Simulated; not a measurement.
# Predicting a coupling of MnO in P6_3mc, not its usual structure from a short series in U

How does one exchange coupling of MnO in P6_3mc, not its usual structure follow the Hubbard U? One row of the series is withheld as a test of the fit.

Main program and level: unnamed code; PBEsol with U = 4 eV on Mn d; plane-wave spin-polarised DFT, collinear, PAW, exchange couplings from one run's states; PAW set soft_1.

In doubt: couplings from runs with rigid moments are approximate, which bears on exchange couplings and what follows from them; warnings of the run leave room for a lower electronic state (in some of the runs), so energies may not be the lowest and differences between runs may mislead.

## Step 1: Set-up

The structure is hexagonal, space group P6_3mc (No. 186). The conventional cell has a = 3.372 Å, b = 3.372 Å, c = 5.386 Å, α = 90.00°, β = 90.00°, γ = 120.00°. Nearest to Mn lie 4 O at 1.96 to 2.08 Å. Nearest to O lie 4 Mn at 1.96 to 2.08 Å. Farther neighbours and most contacts between anions are not listed.

## Step 2: The reference run

input.yaml

```yaml
crystal:
  lattice:
    - [3.3717, 0.0, 0.0]
    - [-3.3717, 5.8399557078, 0.0]
    - [0.0, 0.0, 5.3855]
  atoms:
    - { symbol: Mn, position: [0.3333333333, 0.3333333334, 0.01096], spin: 3.9 }
    - { symbol: Mn, position: [0.3333333333, 0.8333333333, 0.01096], spin: -3.9 }
    - { symbol: Mn, position: [0.6666666667, 0.1666666666, 0.51096], spin: -3.9 }
    - { symbol: Mn, position: [0.6666666667, 0.6666666666, 0.51096], spin: 3.9 }
    - { symbol: O, position: [0.3333333333, 0.3333333334, 0.37547] }
    - { symbol: O, position: [0.3333333333, 0.8333333333, 0.37547] }
    - { symbol: O, position: [0.6666666667, 0.1666666666, 0.87547] }
    - { symbol: O, position: [0.6666666667, 0.6666666666, 0.87547] }
magnetization:
  spin_polarized: true
kpoints:
  mp_grid: { grid: [10, 5, 6] }
  band_path:
    path:
      - [0.0, 0.0, 0.0]
      - [-0.5, 0.5, 0.0]
      - [-0.5, 1.0, 0.0]
      - [0.0, 0.5, 0.0]
      - [0.0, 0.0, 0.0]
      - [0.0, 0.0, -0.5]
      - [-0.5, 0.5, -0.5]
    npoints: 11
hamiltonian:
  xc: pbesol
  hubbard:
    sites: [{ species: Mn, l: d, u_eff: 4.0, starting_ns: occupation_matrices }]
    projectors: ortho-atomic
  pseudopotentials: { kind: paw, paw: { folder: soft_1 }, xc_functional: pbe }
scf:
  occupations: { method: fermi_dirac, width: 0.05 }
  lower_state_search: "off"
output:
  write_bands: true
  eigenstates:
    nscf_kmesh: { grid: [10, 5, 6] }
    top_band: c84
    exchange_couplings: { magnetic: [{ species: Mn }], moments: rigid }
checkpoint:
  read: ground.run
```

The run is started by

```console
dft run input.yaml --threads 4 --pin off --max-ram 8192MiB --backend cpu --events-out ev --progress --plain --runs-dir out
```

Numbers of over 12 decimals in the logs are rounded to 6 here.

What it wrote:

```text
[...]
k-point 1 ↑: bands = [... 38 lower, 8.1843, 8.3614, 8.4562, 8.5733, 10.0381, 12.8895, 13.4512, 13.6510, ... 14 higher]
  k-point 2 ↑: bands = [... 38 lower, 8.2071, 8.3903, 8.5047, 8.5694, 10.8936, 12.7052, 13.4177, 13.5494, ... 14 higher]
  k-point 71 ↓: bands = [... 38 lower, 7.4689, 7.4689, 8.1590, 8.1590, 13.1414, 13.1414, 13.3998, 13.3998, ... 14 higher]
Occupation matrices written to <dir>
[key lines of the parts left out:]
SCF converged after 12 iterations
Magnetization: 0.0000 μB (42.0000 up, 42.0000 down)
Free energy (F): -17714.629217 eV
Fermi energy:    9.212038 eV
```

Run time: 1.9 min. Hardware: 4 threads of Arm Neoverse V2, shared host; peak memory 1.6 GiB; 7.5 min of CPU time.

The state is antiferromagnetic, the couplings are taken by the formula for rigid moments, and E = −Σ J_ij e_i·e_j over ordered pairs of unit vectors. The series follows the Mn–Mn pairs at 3.32 Å that are the strongest in this run (other pairs at that distance have -9.64 to -9.64 meV and are not followed). The other runs read the same saved state with another U_eff and converge it again.

## Step 3: The series

| U (eV) | J (meV) | mean-field temperature (K) | largest moment (μB) | cheapest rotation on the mesh | gap |
| --- | --- | --- | --- | --- | --- |
| 0 | -19.7 | 596 | 3.64 | not negative | open |
| 2 | ? | ? | ? | ? | ? |
| 3 | -12.06 | 369 | 3.85 | not negative | open |
| 4 | -10.16 | 315 | 3.89 | not negative | open |
| 5 | -8.582 | 269 | 3.92 | not negative | open |
| 6 | -7.266 | 231 | 3.95 | not negative | open |

The cheapest rotation is the lowest energy of a small turn of the moments; a negative one marks a state that is not the lowest by its couplings. Wanted: J at U = 2 eV.

## Step 4: The fit

As a first guess: antiferromagnetic exchange by virtual hops, direct or through an anion, goes as t²/(U + Δ) in its simplest form, with a hopping t and an offset Δ that U does not change. Then 1/|J| is a straight line in U: 1/|J| = a + b U.

| x = U | y = 1/\|J\| | x − x̄ | y − ȳ | fit |
| --- | --- | --- | --- | --- |
| 0 | 0.05076 | -3.6 | -0.0465 | 0.04625 |
| 3 | 0.08292 | -0.600 | -0.0143 | 0.08875 |
| 4 | 0.09843 | 0.400 | 0.00117 | 0.1029 |
| 5 | 0.1165 | 1.4 | 0.0193 | 0.1171 |
| 6 | 0.1376 | 2.4 | 0.0404 | 0.1312 |

With x̄ = 3.6 and ȳ = 0.09725, least squares gives b = Σ(x − x̄)(y − ȳ)/Σ(x − x̄)² = 0.01417 and a = ȳ − b x̄ = 0.04625. At x = 2 the line gives y = 0.07459, so J = -13.4 meV.

## Step 5: What came out

```json
{
  "J predicted by the fit": "-13.4 meV",
  "J of the withheld run": "-14.3 meV",
  "mean-field temperature of the withheld run": "435 K",
  "largest moment of the withheld run": "3.80 μB",
  "its cheapest rotation and gap": "not negative, open"
}
```

What this shows: The fit predicts -13.4 meV, and the withheld run gave -14.3 meV: a miss of 6.3 %. The line holds the rows used within 10 % of J, so the simple law is only rough over this range. No offset Δ is read from this fit. In 4 of the 6 runs the program gave no Tyablikov temperature (mean unsettled). At constrained moments the reference run gives -9.55 meV for these pairs.

To bear in mind: Couplings at rigid moments can miss size and sign. Temperatures are mean-field values for classical spins, which lie above the model's own transition. Against total energies, these couplings put the other orders at 36 meV («antiferro +−», self-consistent 33), 43 meV («antiferro q=(0,1/2,0) +−+−», self-consistent 39), 96 meV («antiferro q=(0,0,1/2) +−+−», self-consistent 90) and 155 meV («ferro ++», self-consistent 146) a magnetic atom above «antiferro q=(0,1/2,0) +−−+» (free energies at a smearing of 0.05 eV; pairs out to 8.3 Å, the last 1 Å of which moves the sums by up to 0.087 meV; q in fractions of the reciprocal vectors of the smallest cell). The cell is a database entry; whether it is the phase that this substance takes at low temperature was not checked, so the results belong to this structure alone. The program's own search for lower states was off in the run that this rests on.

[Logs and program files are shortened in this print: banners, set-up blocks, solver, clock and traceback lines can be left out without a mark of their own.]

[Logs are printed without paths, hosts, clocks, repeated set-up lines and the standing remarks that a program may print on its own settings, such as how far it seeks lower states.]

[Hosts, paths, dates, database ids (printed as entryN), source tags and the programs' standing remarks are cut or masked in the printed files.]

[Where a cell is said to come from a database of computed structures, the database is the Materials Project.]
